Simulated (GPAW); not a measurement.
**Quasiparticle gap of CsBr (Fm-3m) in GPAW**

Wanted: ground state, empty states, screening and self-energy for CsBr (Fm-3m).

Main program and level: GPAW 26.7.0; LDA and many-body steps on it, plane waves.

Report form: the programs' logs are mostly left out.

**1. The starting structure**

It takes space group Fm-3m (No. 225, cubic). Conventional cell: a = 7.322 Å, b = 7.322 Å, c = 7.322 Å, α = 90.00°, β = 90.00°, γ = 90.00°. Cs has 6 Br at 3.66 Å nearest. Nearest to Br lie 6 Cs at 3.66 Å. Farther neighbours and most contacts between anions are not listed.

The cell and positions are those that the Materials Project relaxed with its own functionals (PBE, PBE+U or r2SCAN), kept fixed. This is not the form that CsBr usually takes at ambient conditions. Spin-orbit coupling is left out unless a step names it.

**2. Ground state**

This step: GPAW 26.7.0; DFT, LDA, plane waves, PAW.

The ground-state density comes first.

File run.py:

```python
import json
import numpy as np
from gpaw.mpi import world
from ase import Atoms
from gpaw import GPAW, PW, FermiDirac

atoms = Atoms(['Cs', 'Br'],
    cell=[[0.0000000000, 3.6610350593, 3.6610350593],
      [3.6610350593, 0.0000000000, 3.6610350593],
      [3.6610350593, 3.6610350593, 0.0000000000]],
    scaled_positions=[[0.0000000000, 0.0000000000, 0.0000000000],
      [0.5000000000, 0.5000000000, 0.5000000000]],
    pbc=(True, True, True))
calc = GPAW(mode=PW(450),
    xc='LDA',
    kpts={'size': (6, 6, 6), 'gamma': True},
    occupations=FermiDirac(0.001),
    nbands=-7,
    convergence={'density': 1e-6, 'bands': -3},
    maxiter=100,
    txt='gs.txt')
atoms.calc = calc
res = {'energy': atoms.get_potential_energy()}
kpts = calc.get_ibz_k_points()
res['kpts'] = kpts
res['eigenvalues'] = [calc.get_eigenvalues(kpt=k) for k in range(len(kpts))]
res['n_electrons'] = calc.get_number_of_electrons()
calc.write('gs.gpw')

if world.rank == 0:
    with open('result.json', 'w') as f:
        json.dump(res, f, default=lambda x: x.tolist())
```

The run is started by

```console
mpirun -n 4 gpaw python run.py
```

Elapsed: 5 s, on 4 MPI ranks of Arm Neoverse V2, shared host; peak memory 0.64 GiB; 20 s of CPU time.

This step gave:

| Item | Value |
| --- | --- |
| total energy | -6.646 eV |
| gap | 3.940 eV |
| k of the valence top | 0, 0, 0 |
| k of the conduction bottom | 0, 0, 0 |
| least direct gap | 3.940 eV |

The gap is direct, at Γ.

**3. Empty states on the mesh, 4×4×4 mesh, 340 bands**

The sums over transitions need many empty states on a uniform mesh; this step solves for them.

File run.py:

```python
import json
import numpy as np
from gpaw.mpi import world
from gpaw import GPAW

calc = GPAW('gs.gpw').fixed_density(kpts={'size': (4, 4, 4), 'gamma': True},
    parallel={'domain': 1, 'band': 1},
    txt='nscf.txt')
calc.diagonalize_full_hamiltonian(nbands=340)
calc.write('full.gpw', mode='all')
res = {}
kpts = calc.get_ibz_k_points()
res['kpts'] = kpts
res['eigenvalues'] = [calc.get_eigenvalues(kpt=k) for k in range(len(kpts))]
res['n_electrons'] = calc.get_number_of_electrons()

if world.rank == 0:
    with open('result.json', 'w') as f:
        json.dump(res, f, default=lambda x: x.tolist())
```

The run is started by

```console
mpirun -n 4 gpaw python run.py
```

The job ended after 21 s (4 MPI ranks; peak memory 2.1 GiB; 83 s of CPU time).

Numbers from this step:

- gap: 3.940 eV
- k of the valence top: 0, 0, 0
- k of the conduction bottom: 0, 0, 0
- least direct gap: 3.940 eV
- k points computed: 8
- lowest point of the top converged band, above the valence top: 126.6712 eV

On this mesh the gap is 3.940 eV.

**4. Screening and self-energy, 4×4×4 mesh, 153 bands, screening to 78 eV**

G0W0 replaces the xc potential by the self-energy, built once from these orbitals. Only a window of levels is corrected, while the sums run over the empty bands that the input names.

This step: G0W0 on LDA, plane waves, PAW.

File run.py:

```python
import json
import numpy as np
from gpaw.mpi import world
from gpaw.response.g0w0 import G0W0

gw = G0W0('full.gpw',
    filename='gw',
    kpts=[0],
    bands=(6, 10),
    ecut=78,
    nbands=153,
    integrate_gamma='WS',
    ppa=True)
gw.calculate()
res = {mode: {k: v for k, v in r.items() if k != 'sigma_eskwn'}
       for mode, r in gw.all_results.items()}

if world.rank == 0:
    with open('result.json', 'w') as f:
        json.dump(res, f, default=lambda x: x.tolist())
```

The run is started by

```console
mpirun -n 4 gpaw python run.py
```

The job ended after 37 s (4 MPI ranks; peak memory 1.3 GiB).

Numbers from this step:

```yaml
g0w0_gap_on_the_points_computed: 6.382 eV
least_direct_g0w0_gap_on_the_computed_points: 6.382 eV
z_at_the_valence_top: 0.8060
z_at_the_conduction_bottom: 0.8710
starting_gap_on_the_mesh: 3.940 eV
k_of_the_valence_top: 0, 0, 0
k_of_the_conduction_bottom: 0, 0, 0
```

The gap on the mesh goes from 3.94 eV to 6.38 eV, a correction of +2.44 eV.

Limits: finite bands, cutoff and mesh; no spin-orbit coupling. v1 is the top filled band, c1 the lowest empty one. The levels before and after the correction (eV, zero at the valence-band top of each column):

|  | conduction bottom | valence top |
| --- | --- | --- |
| Kohn-Sham | 3.94 | 0.00 |
| G0W0 | 6.38 | 0.00 |

|  | level | energy (eV) |
| --- | --- | --- |
| Kohn-Sham | Γ v2-v1 | 0.000 |
| Kohn-Sham | Γ c1 | 3.940 |
| Kohn-Sham | Γ c2 | 6.266 |
| G0W0 | Γ v2-v1 | 0.000 |
| G0W0 | Γ c1 | 6.382 |
| G0W0 | Γ c2 | 8.932 |

**5. Where the time went**

Times are wall times on 4 MPI ranks of Arm Neoverse V2, shared host, good to a factor of about two.

| step | time | share | memory (GiB) |
| --- | --- | --- | --- |
| ground state | 5 s | 8 % | 0.64 |
| empty states on the mesh | 21 s | 33 % | 2.1 |
| screening and self-energy | 37 s | 59 % | 1.3 |

**6. Outcome**

| Item | Value |
| --- | --- |
| LDA gap | 3.94 eV, direct |
| G0W0 gap on the mesh | 6.38 eV |
| GW settings | 4×4×4 mesh, 153 bands, screening to 78 eV, Godby-Needs plasmon pole |
| known limits | not at the basis limit; no spin-orbit coupling |

What this shows: G0W0 moves the gap on the mesh from 3.94 eV to 6.38 eV (+2.44 eV), with Z of 0.81 and 0.87 at the edges. Only 1 of the mesh's irreducible points was corrected, so a valley elsewhere could overtake. The dearest step here is «screening and self-energy». Bands and cutoff are finite, so the gap is not at the basis limit. The miss can reach some tenths of an eV and take either sign; the mesh is an error of its own. These stock PAW sets were not made for GW; the filled d or f shell of Br lies in the frozen core, which bears on start and correction. In the G0W0 run levels were corrected at 1 k point alone, so a gap called «on the mesh» is the least over those, and an edge elsewhere would be missed. The many-body steps are scalar-relativistic: spin-orbit coupling is not in them.

[Paths, hosts, dates, memory and timing lines, banners, echoed tables and standing remarks are left out of the program output.]

[Logs are printed without paths, hosts, clocks, repeated set-up lines and the standing remarks that a program may print on its own settings, such as how far it seeks lower states.]

[Runs of the session that timed out or met a known fault of the program may be left out.]

[Hosts, paths, dates, database ids (printed as entryN), source tags and the programs' standing remarks are cut or masked in the printed files.]
